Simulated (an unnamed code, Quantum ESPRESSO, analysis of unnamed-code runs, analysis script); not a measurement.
## Na2MoO4 (Fd-3m):V_Na, transition levels from a 56-atom cell (Quantum ESPRESSO)

The cell holds 55 atoms: 15 Na, 8 Mo and 32 O. Its edges and angles: a = 9.086 Å, b = 9.086 Å, c = 9.086 Å, α = 90.0°, β = 90.0°, γ = 90.0°. It derives from Na2MoO4 (space group Fd-3m). Nearest the centre at fractional (0.375, 0.625, 0.875): O29 at 2.49 Å, O53 at 2.50 Å, O33 at 2.50 Å, O43 at 2.50 Å, O49 at 2.51 Å, O24 at 2.51 Å, Na2 at 3.07 Å, Na4 at 3.07 Å. The cell carries charge +1.

```yaml
method: Quantum ESPRESSO plane-wave DFT, PBEsol, GBRV 1.5 PBEsol potentials; relaxation of all atoms of a defect supercell at fixed charge in a uniform background (and 2 further levels or steps)
program: Quantum ESPRESSO 7.5 and analysis script
settings_of_one_run: k points one point (1/4, 1/4, 1/4), cutoff 544.228 eV, 224 bands, valence Na: 9.0, O: 6.0, Mo: 14.0 e, potential kinds Na: us, O: us, Mo: us, pp set GBRV 1.5 PBEsol, ecut scale 0.9, twin task dl-f977593bb23cf6f9, cell from the host's, relaxed in a run of its own
cost: 4 runs, 59 min in all on 2 MPI ranks of Arm Neoverse V2, shared host (the runs of this entry)
notes: The cell carries charge +1 in a uniform background. The program’s warnings: SCF correction compared to forces is large and negative rho. Of the steps between neighbouring charges, (+1/0) (-0.24 eV) lies outside the gap. Where such a step puts a carrier into a host band, it costs more at these k-points than at the band edge (no band-filling term is applied), and its value means little; where the carrier stays bound, the too small gap or a large relaxation puts the step outside. Limits: one k-point off the zone centre stands for the whole zone; PBEsol makes the gap too small and tends to spread out bound carriers.
gap_of_the_host: 4.46 eV
formation_energy_at_charge_minus_1_fermi_level_at_the_valence_top_the_exchanged_atoms_from_their_elements: 5.21 eV
```

With Quantum ESPRESSO, V_Na has (0/−1) at 0.24 eV from the valence top, in doubt (see the remarks), in a gap of 4.46 eV (charges −1 to +1 were run). The largest correction, 0.460 eV at charge −1, is 0.350 eV from the point charge and 0.110 eV from the shift.

[Logs are printed without paths, hosts, clocks, repeated set-up lines and the standing remarks that a program may print on its own settings, such as how far it seeks lower states.]

[Hosts, paths, dates, database ids (printed as entryN), source tags and the programs' standing remarks are cut or masked in the printed files.]
